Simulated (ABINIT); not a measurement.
# K2Se (Fm-3m): a self-consistent loop beyond G0W0, cycle by cycle, part 2 of 3

How far does self-consistency move the gap of K2Se (Fm-3m)?

ABINIT 10.8.3; LDA and many-body steps on it, plane waves. Known limits of the many-body steps: not at the basis limit; no spin-orbit coupling; coarse k mesh.

So far. Step 5 (evGW0, cycle 1): Against G0W0 in ABINIT (2×2×2 mesh, 95 bands, screening to 106.1 eV, Godby-Needs plasmon pole), the gap moves by +0.255 eV. This first cycle still uses the starting levels; it takes the full correction, at all points of the mesh, and its linearised value is 3.103 eV. Step 6 (evGW0, cycle 2): Against the cycle before, the gap moves by −0.087 eV.

## 7. evGW0, cycle 3

Level of this step: evGW0 on LDA, plane waves, norm-conserving pseudopotentials (ABINIT).

File run.abi:

```
acell 3*1.0 Angstrom
rprim 
  0.000000000000 3.838000000000 3.838000000000
  3.838000000000 0.000000000000 3.838000000000
  3.838000000000 3.838000000000 0.000000000000
ntypat 2
znucl 19 34
natom 3
typat 1 1 2
xred 
  0.250000000000 0.250000000000 0.250000000000
  0.750000000000 0.750000000000 0.750000000000
  0.000000000000 0.000000000000 0.000000000000
pp_dirpath "pseudos"
pseudos "K.upf, Se.upf"
ecut 48
ngkpt 2 2 2
nshiftk 1
shiftk 0 0 0
kptopt 1
chksymbreak 0
istwfk *1
occopt 1
irdwfk 1
optdriver 4
nband 95
gwcalctyp 10
ecutsigx 48
symsigma 1
nkptgw 3
kptgw 
  0.0000000000 0.0000000000 0.0000000000
  0.5000000000 0.0000000000 0.0000000000
  0.5000000000 0.5000000000 0.0000000000
bdgw 
  19 27
  19 27
  19 27
ecuteps 3.9
irdscr 1
ppmodel 1
irdqps 1
indata_prefix "in"
outdata_prefix "out"
tmpdata_prefix "tmp"
```

Launch:

```bash
> OMP_NUM_THREADS=1 mpirun -n 4 abinit run.abi > log
```

What it wrote:

```text
.Version 10.8.3 of ABINIT. v10.8.2 released Aug 2026.

 Symmetries : space group Fm -3 m (#225); Bravais cF (face-center cubic)
[... echo of the input left out ...]
== DATASET  1 ==================================================================
-   mpi_nproc: 4, omp_nthreads: 1 (-1 if OMP is not activated)

--- !DatasetInfo
iteration_state: {dtset: 1, }
dimensions: {natom: 3, nkpt: 3, mband: 95, nsppol: 1, nspinor: 1, nspden: 1, mpw: 12150, }
cutoff_energies: {ecut:  48.0, pawecutdg:  -1.0, }
[...]
Convergence of QP corrections
 >>>>> For spin  1 <<<<<
.  kptgw no:  1; Maximum DeltaE = (   0.000   0.000) for band index:  7
.  kptgw no:  2; Maximum DeltaE = (   0.000   0.000) for band index:  8
.  kptgw no:  3; Maximum DeltaE = (   0.014  -0.001) for band index:  7

== END DATASET(S) ==============================================================
================================================================================

 -outvars: echo values of variables after computation  --------
           etotal      0.0000000000E+00
            nband          95
             nkpt           3
          spgroup         225
 [... the other variables as echoed above ...]

 Calculation completed.
```

It took 19 s on 4 MPI ranks of Arm Neoverse V1, shared host; peak memory 1.7 GiB; 74 s of CPU time.

This step gave:

* quasiparticle gap on the points computed: 3.276 eV
* gap of the density functional on the mesh: 1.896 eV
* k of the valence top: 0.5, 0.5, 0
* k of the conduction bottom: 0, 0, 0
* least direct quasiparticle gap on the computed points: 3.386 eV

Against the cycle before, the gap moves by +0.005 eV.

## 8. Screening, 2×2×2 mesh, 95 bands, screening to 106.1 eV

This step: RPA screening on LDA, plane waves, norm-conserving pseudopotentials.

run.abi: that of step 7 with these lines changed.

```diff
@@ -24,20 +24,13 @@
 irdwfk 1
-optdriver 4
+optdriver 3
 nband 95
+ecuteps 3.9
+inclvkb 2
+awtr 1
+symchi 1
 gwcalctyp 10
-ecutsigx 48
-symsigma 1
-nkptgw 3
-kptgw 
-  0.0000000000 0.0000000000 0.0000000000
-  0.5000000000 0.0000000000 0.0000000000
-  0.5000000000 0.5000000000 0.0000000000
-bdgw 
-  19 27
-  19 27
-  19 27
-ecuteps 3.9
-irdscr 1
-ppmodel 1
-irdqps 1
+mbpt_sciss 1.391 eV
+nqptdm 1
+qptdm 
+  0 0 0
 indata_prefix "in"
```

What it wrote:

```text
.Version 10.8.3 of ABINIT. v10.8.2 released Aug 2026.

 Symmetries : space group Fm -3 m (#225); Bravais cF (face-center cubic)
[... echo of the input left out ...]
== DATASET  1 ==================================================================
-   mpi_nproc: 4, omp_nthreads: 1 (-1 if OMP is not activated)

--- !DatasetInfo
iteration_state: {dtset: 1, }
dimensions: {natom: 3, nkpt: 3, mband: 95, nsppol: 1, nspinor: 1, nspden: 1, mpw: 12150, }
cutoff_energies: {ecut:  48.0, pawecutdg:  -1.0, }
electrons: {nelect:   4.20000000E+01, charge:   0.00000000E+00, occopt:   1.00000000E+00, tsmear:   1.00000000E-02, }

 SCREENING: Calculation of the susceptibility and dielectric matrices

 Based on a program developped by R.W. Godby, V. Olevano, G. Onida, and L. Reining.
 Incorporated in ABINIT by V. Olevano, G.-M. Rignanese, and M. Torrent.
.Using double precision arithmetic ; gwpc =  8

[... cell and pseudopotentials left out ...]
--------------------------------------------------------------------------------

 ==== K-mesh for the wavefunctions ====
 Number of points in the irreducible wedge :     3
[... list of points left out ...]
 Together with 48 symmetry operations and time-reversal symmetry
 yields     8 points in the full Brillouin Zone.

 ==== Q-mesh for the screening function ====
 Number of points in the irreducible wedge :     3
[... list of points left out ...]
 Together with 48 symmetry operations and time-reversal symmetry
 yields     8 points in the full Brillouin Zone.

 setmesh: FFT mesh size selected  =    45x   45x   45
          total number of points  =        91125

 vcoul_init : cutoff-mode = AUXILIARY_FUNCTION
 q-points for optical limit:   1
     1)      0.000010    0.000020    0.000030

 Dielectric matrix will be calculated only for some
 selected q points provided by the user through the input variables
 nqptdm and qptdm

- screening: taking advantage of time-reversal symmetry
- Maximum band index for partially occupied states nbvw = 21
- Remaining bands to be divided among processors   nbcw = 74
- Number of bands treated by each node ~18

 rdqps: reading QP wavefunctions of the previous step
        looking for file in_QPS
 file not found, 1st iteration initialized with KS eigenelements

 screening : performing a first self-consistency
 update of the energies in W by a scissor operator
 applying a scissor operator of [eV] :   1.391

 Number of electrons calculated from density =   42.0000; Expected =   42.0000
 average of density, n =  0.055044
 r_s =    1.6308
 omega_plasma =   22.6313 [eV]

 calculating chi0 at frequencies [eV] :
  1    0.000000E+00    0.000000E+00
  2    0.000000E+00    2.263130E+01

--------------------------------------------------------------------------------
  q-point number  1        q = ( 0.000000, 0.000000, 0.000000) [r.l.u.]
--------------------------------------------------------------------------------
[... chi0 elements left out ...]
 For q-point:  0.000010 0.000020 0.000030
  dielectric constant =   3.6130
  dielectric constant without local fields =   4.3088

  Average fulfillment of the sum rule on Im[epsilon] for q-point    1 :     39.55  [%]
[... wings left out ...]
== END DATASET(S) ==============================================================
================================================================================

 -outvars: echo values of variables after computation  --------
           etotal      0.0000000000E+00
            nband          95
             nkpt           3
          spgroup         225
 [... the other variables as echoed above ...]

 Calculation completed.
```

Wall time 12 s (4 MPI ranks); peak memory 1.3 GiB; 47 s of CPU time.

This step gave:

- ε∞ with local fields, on this mesh, along the program's q direction: 3.613
- the same without local fields: 4.309
- plasma frequency: 22.63 eV
- plane waves in the screening matrix: 283

This screening uses the functional's bands under a rigid shift, the mean opening of the cycle before.

## 9. Screening, 2×2×2 mesh, 95 bands, screening to 106.1 eV

This step: RPA screening on LDA from quasiparticle energies, plane waves, norm-conserving pseudopotentials.

run.abi: that of step 8 with these lines changed.

```diff
@@ -30,7 +30,8 @@
 symchi 1
+irdqps 1
 gwcalctyp 10
-mbpt_sciss 1.391 eV
-nqptdm 1
+nqptdm 2
 qptdm 
-  0 0 0
+  0.5000000000 0.0000000000 0.0000000000
+  0.5000000000 0.5000000000 0.0000000000
 indata_prefix "in"
```

File mrgscr.stdin:

```
2
merged
q0_SCR
out_SCR
1
```

Launch:

```bash
> OMP_NUM_THREADS=1 mpirun -n 4 abinit run.abi > log; mrgscr < mrgscr.stdin
```

What it wrote:

```text
.Version 10.8.3 of ABINIT. v10.8.2 released Aug 2026.

 Symmetries : space group Fm -3 m (#225); Bravais cF (face-center cubic)
[... echo of the input left out ...]
== DATASET  1 ==================================================================
-   mpi_nproc: 4, omp_nthreads: 1 (-1 if OMP is not activated)

--- !DatasetInfo
iteration_state: {dtset: 1, }
dimensions: {natom: 3, nkpt: 3, mband: 95, nsppol: 1, nspinor: 1, nspden: 1, mpw: 12150, }
cutoff_energies: {ecut:  48.0, pawecutdg:  -1.0, }
[...]
q-point number  2        q = ( 0.500000, 0.500000, 0.000000) [r.l.u.]
--------------------------------------------------------------------------------
[... chi0 elements left out ...]
  Average fulfillment of the sum rule on Im[epsilon] for q-point    3 :     42.28  [%]

== END DATASET(S) ==============================================================
================================================================================

 -outvars: echo values of variables after computation  --------
           etotal      0.0000000000E+00
            nband          95
             nkpt           3
          spgroup         225
 [... the other variables as echoed above ...]

 Calculation completed.
```

Elapsed: 8.8 s, on 4 MPI ranks; peak memory 1.2 GiB; 35 s of CPU time.

This step gave:

```yaml
plasma_frequency: 22.63 eV
plane_waves_in_the_screening_matrix: 283
```

This screening reads the quasiparticle levels of the cycle before.

## 10. evGW, cycle 1

This step: evGW on LDA, plane waves, norm-conserving pseudopotentials.

run.abi: that of step 9 with these lines changed.

```diff
@@ -24,14 +24,20 @@
 irdwfk 1
-optdriver 3
+optdriver 4
 nband 95
-ecuteps 3.9
-inclvkb 2
-awtr 1
-symchi 1
-irdqps 1
 gwcalctyp 10
-nqptdm 2
-qptdm 
+ecutsigx 48
+symsigma 1
+nkptgw 3
+kptgw 
+  0.0000000000 0.0000000000 0.0000000000
   0.5000000000 0.0000000000 0.0000000000
   0.5000000000 0.5000000000 0.0000000000
+bdgw 
+  19 27
+  19 27
+  19 27
+ecuteps 3.9
+irdscr 1
+ppmodel 1
+irdqps 1
 indata_prefix "in"
```

Launch:

```bash
> OMP_NUM_THREADS=1 mpirun -n 4 abinit run.abi > log
```

What it wrote:

```text
.Version 10.8.3 of ABINIT. v10.8.2 released Aug 2026.

 Symmetries : space group Fm -3 m (#225); Bravais cF (face-center cubic)
[... echo of the input left out ...]
== DATASET  1 ==================================================================
-   mpi_nproc: 4, omp_nthreads: 1 (-1 if OMP is not activated)

--- !DatasetInfo
iteration_state: {dtset: 1, }
dimensions: {natom: 3, nkpt: 3, mband: 95, nsppol: 1, nspinor: 1, nspden: 1, mpw: 12150, }
cutoff_energies: {ecut:  48.0, pawecutdg:  -1.0, }
[...]
Convergence of QP corrections
 >>>>> For spin  1 <<<<<
.  kptgw no:  1; Maximum DeltaE = (   0.000   0.000) for band index:  9
.  kptgw no:  2; Maximum DeltaE = (   0.000   0.000) for band index:  5
.  kptgw no:  3; Maximum DeltaE = (   0.181  -0.001) for band index:  8

== END DATASET(S) ==============================================================
================================================================================

 -outvars: echo values of variables after computation  --------
           etotal      0.0000000000E+00
            nband          95
             nkpt           3
          spgroup         225
 [... the other variables as echoed above ...]

 Calculation completed.
```

The job ended after 18 s (4 MPI ranks; peak memory 1.7 GiB).

This step gave:

```yaml
quasiparticle_gap_on_the_points_computed: 3.602 eV
gap_of_the_density_functional_on_the_mesh: 1.896 eV
k_of_the_valence_top: 0.5, 0.5, 0
k_of_the_conduction_bottom: 0, 0, 0
least_direct_quasiparticle_gap_on_the_computed_points: 3.712 eV
```

Against G0W0 in ABINIT (2×2×2 mesh, 95 bands, screening to 106.1 eV, Godby-Needs plasmon pole), the gap moves by +0.499 eV.

## 11. Screening, 2×2×2 mesh, 95 bands, screening to 106.1 eV

This step: RPA screening on LDA, plane waves, norm-conserving pseudopotentials.

run.abi: that of step 10 with these lines changed.

```diff
@@ -24,20 +24,13 @@
 irdwfk 1
-optdriver 4
+optdriver 3
 nband 95
+ecuteps 3.9
+inclvkb 2
+awtr 1
+symchi 1
 gwcalctyp 10
-ecutsigx 48
-symsigma 1
-nkptgw 3
-kptgw 
-  0.0000000000 0.0000000000 0.0000000000
-  0.5000000000 0.0000000000 0.0000000000
-  0.5000000000 0.5000000000 0.0000000000
-bdgw 
-  19 27
-  19 27
-  19 27
-ecuteps 3.9
-irdscr 1
-ppmodel 1
-irdqps 1
+mbpt_sciss 1.729 eV
+nqptdm 1
+qptdm 
+  0 0 0
 indata_prefix "in"
```

What it wrote:

```text
.Version 10.8.3 of ABINIT. v10.8.2 released Aug 2026.

 Symmetries : space group Fm -3 m (#225); Bravais cF (face-center cubic)
[... echo of the input left out ...]
== DATASET  1 ==================================================================
-   mpi_nproc: 4, omp_nthreads: 1 (-1 if OMP is not activated)

--- !DatasetInfo
iteration_state: {dtset: 1, }
dimensions: {natom: 3, nkpt: 3, mband: 95, nsppol: 1, nspinor: 1, nspden: 1, mpw: 12150, }
cutoff_energies: {ecut:  48.0, pawecutdg:  -1.0, }
[...]
[... chi0 elements left out ...]
 For q-point:  0.000010 0.000020 0.000030
  dielectric constant =   3.4713
  dielectric constant without local fields =   4.1169

  Average fulfillment of the sum rule on Im[epsilon] for q-point    1 :     40.08  [%]
[... wings left out ...]
== END DATASET(S) ==============================================================
================================================================================

 -outvars: echo values of variables after computation  --------
           etotal      0.0000000000E+00
            nband          95
             nkpt           3
          spgroup         225
 [... the other variables as echoed above ...]

 Calculation completed.
```

It took 12 s on 4 MPI ranks; peak memory 1.3 GiB.

This step gave:

```yaml
eps_infinity_with_local_fields_on_this_mesh_along_the_program_s_q_direction: 3.471
the_same_without_local_fields: 4.117
plasma_frequency: 22.63 eV
plane_waves_in_the_screening_matrix: 283
```

This screening uses the functional's bands under a rigid shift, the mean opening of the cycle before.

## 12. Screening, 2×2×2 mesh, 95 bands, screening to 106.1 eV

This step: RPA screening on LDA from quasiparticle energies, plane waves, norm-conserving pseudopotentials.

run.abi: that of step 11 with these lines changed.

```diff
@@ -30,7 +30,8 @@
 symchi 1
+irdqps 1
 gwcalctyp 10
-mbpt_sciss 1.729 eV
-nqptdm 1
+nqptdm 2
 qptdm 
-  0 0 0
+  0.5000000000 0.0000000000 0.0000000000
+  0.5000000000 0.5000000000 0.0000000000
 indata_prefix "in"
```

mrgscr.stdin is that of step 9.

Launch:

```bash
> OMP_NUM_THREADS=1 mpirun -n 4 abinit run.abi > log; mrgscr < mrgscr.stdin
```

What it wrote:

```text
.Version 10.8.3 of ABINIT. v10.8.2 released Aug 2026.

 Symmetries : space group Fm -3 m (#225); Bravais cF (face-center cubic)
[... echo of the input left out ...]
== DATASET  1 ==================================================================
-   mpi_nproc: 4, omp_nthreads: 1 (-1 if OMP is not activated)

--- !DatasetInfo
iteration_state: {dtset: 1, }
dimensions: {natom: 3, nkpt: 3, mband: 95, nsppol: 1, nspinor: 1, nspden: 1, mpw: 12150, }
cutoff_energies: {ecut:  48.0, pawecutdg:  -1.0, }
[...]
q-point number  2        q = ( 0.500000, 0.500000, 0.000000) [r.l.u.]
--------------------------------------------------------------------------------
[... chi0 elements left out ...]
  Average fulfillment of the sum rule on Im[epsilon] for q-point    3 :     42.55  [%]

== END DATASET(S) ==============================================================
================================================================================

 -outvars: echo values of variables after computation  --------
           etotal      0.0000000000E+00
            nband          95
             nkpt           3
          spgroup         225
 [... the other variables as echoed above ...]

 Calculation completed.
```

Elapsed: 8.8 s, on 4 MPI ranks; peak memory 1.2 GiB.

This step gave:

- plasma frequency: 22.63 eV
- plane waves in the screening matrix: 283

This screening reads the quasiparticle levels of the cycle before.

## 13. evGW, cycle 2

This step: evGW on LDA, plane waves, norm-conserving pseudopotentials.

run.abi: that of step 12 with these lines changed.

```diff
@@ -24,14 +24,20 @@
 irdwfk 1
-optdriver 3
+optdriver 4
 nband 95
-ecuteps 3.9
-inclvkb 2
-awtr 1
-symchi 1
-irdqps 1
 gwcalctyp 10
-nqptdm 2
-qptdm 
+ecutsigx 48
+symsigma 1
+nkptgw 3
+kptgw 
+  0.0000000000 0.0000000000 0.0000000000
   0.5000000000 0.0000000000 0.0000000000
   0.5000000000 0.5000000000 0.0000000000
+bdgw 
+  19 27
+  19 27
+  19 27
+ecuteps 3.9
+irdscr 1
+ppmodel 1
+irdqps 1
 indata_prefix "in"
```

Launch:

```bash
> OMP_NUM_THREADS=1 mpirun -n 4 abinit run.abi > log
```

What it wrote:

```text
.Version 10.8.3 of ABINIT. v10.8.2 released Aug 2026.

 Symmetries : space group Fm -3 m (#225); Bravais cF (face-center cubic)
[... echo of the input left out ...]
== DATASET  1 ==================================================================
-   mpi_nproc: 4, omp_nthreads: 1 (-1 if OMP is not activated)

--- !DatasetInfo
iteration_state: {dtset: 1, }
dimensions: {natom: 3, nkpt: 3, mband: 95, nsppol: 1, nspinor: 1, nspden: 1, mpw: 12150, }
cutoff_energies: {ecut:  48.0, pawecutdg:  -1.0, }
[...]
Convergence of QP corrections
 >>>>> For spin  1 <<<<<
.  kptgw no:  1; Maximum DeltaE = (   0.000   0.000) for band index:  4
.  kptgw no:  2; Maximum DeltaE = (   0.000   0.000) for band index:  5
.  kptgw no:  3; Maximum DeltaE = (   0.022   0.000) for band index:  4

== END DATASET(S) ==============================================================
================================================================================

 -outvars: echo values of variables after computation  --------
           etotal      0.0000000000E+00
            nband          95
             nkpt           3
          spgroup         225
 [... the other variables as echoed above ...]

 Calculation completed.
```

Elapsed: 18 s, on 4 MPI ranks; peak memory 1.7 GiB; 73 s of CPU time.

Numbers from this step:

| Item | Value |
| --- | --- |
| quasiparticle gap on the points computed | 3.647 eV |
| gap of the density functional on the mesh | 1.896 eV |
| k of the valence top | 0.5, 0.5, 0 |
| k of the conduction bottom | 0, 0, 0 |
| least direct quasiparticle gap on the computed points | 3.758 eV |

Against the cycle before, the gap moves by +0.045 eV.

## 14. Screening, 2×2×2 mesh, 95 bands, screening to 106.1 eV

This step: RPA screening on LDA, plane waves, norm-conserving pseudopotentials.

run.abi: that of step 13 with these lines changed.

```diff
@@ -24,20 +24,13 @@
 irdwfk 1
-optdriver 4
+optdriver 3
 nband 95
+ecuteps 3.9
+inclvkb 2
+awtr 1
+symchi 1
 gwcalctyp 10
-ecutsigx 48
-symsigma 1
-nkptgw 3
-kptgw 
-  0.0000000000 0.0000000000 0.0000000000
-  0.5000000000 0.0000000000 0.0000000000
-  0.5000000000 0.5000000000 0.0000000000
-bdgw 
-  19 27
-  19 27
-  19 27
-ecuteps 3.9
-irdscr 1
-ppmodel 1
-irdqps 1
+mbpt_sciss 1.775 eV
+nqptdm 1
+qptdm 
+  0 0 0
 indata_prefix "in"
```

What it wrote:

```text
.Version 10.8.3 of ABINIT. v10.8.2 released Aug 2026.

 Symmetries : space group Fm -3 m (#225); Bravais cF (face-center cubic)
[... echo of the input left out ...]
== DATASET  1 ==================================================================
-   mpi_nproc: 4, omp_nthreads: 1 (-1 if OMP is not activated)

--- !DatasetInfo
iteration_state: {dtset: 1, }
dimensions: {natom: 3, nkpt: 3, mband: 95, nsppol: 1, nspinor: 1, nspden: 1, mpw: 12150, }
cutoff_energies: {ecut:  48.0, pawecutdg:  -1.0, }
[...]
[... chi0 elements left out ...]
 For q-point:  0.000010 0.000020 0.000030
  dielectric constant =   3.4534
  dielectric constant without local fields =   4.0928

  Average fulfillment of the sum rule on Im[epsilon] for q-point    1 :     40.15  [%]
[... wings left out ...]
== END DATASET(S) ==============================================================
================================================================================

 -outvars: echo values of variables after computation  --------
           etotal      0.0000000000E+00
            nband          95
             nkpt           3
          spgroup         225
 [... the other variables as echoed above ...]

 Calculation completed.
```

The job ended after 12 s (4 MPI ranks; peak memory 1.3 GiB; 46 s of CPU time).

Numbers from this step:

* ε∞ with local fields, on this mesh, along the program's q direction: 3.453
* the same without local fields: 4.093
* plasma frequency: 22.63 eV
* plane waves in the screening matrix: 283

This screening uses the functional's bands under a rigid shift, the mean opening of the cycle before.

(Continued in part 3 of 3.)

[Paths, hosts, dates, memory and timing lines, banners, echoed tables and standing remarks are left out of the program output.]

[Logs are printed without paths, hosts, clocks, repeated set-up lines and the standing remarks that a program may print on its own settings, such as how far it seeks lower states.]

[Runs of the session that timed out or met a known fault of the program may be left out.]

[Hosts, paths, dates, database ids (printed as entryN), source tags and the programs' standing remarks are cut or masked in the printed files.]

[G0W0 gaps are taken among the corrected bands and points alone; a level outside them can change the order at an edge.]

[Where the unnamed code stands beside ABINIT at settings called matched, ABINIT's density can come from a denser mesh and the files from another edition; pairs whose starting gaps differed by over 0.03 eV were left out, so agreement reads better than it is.]
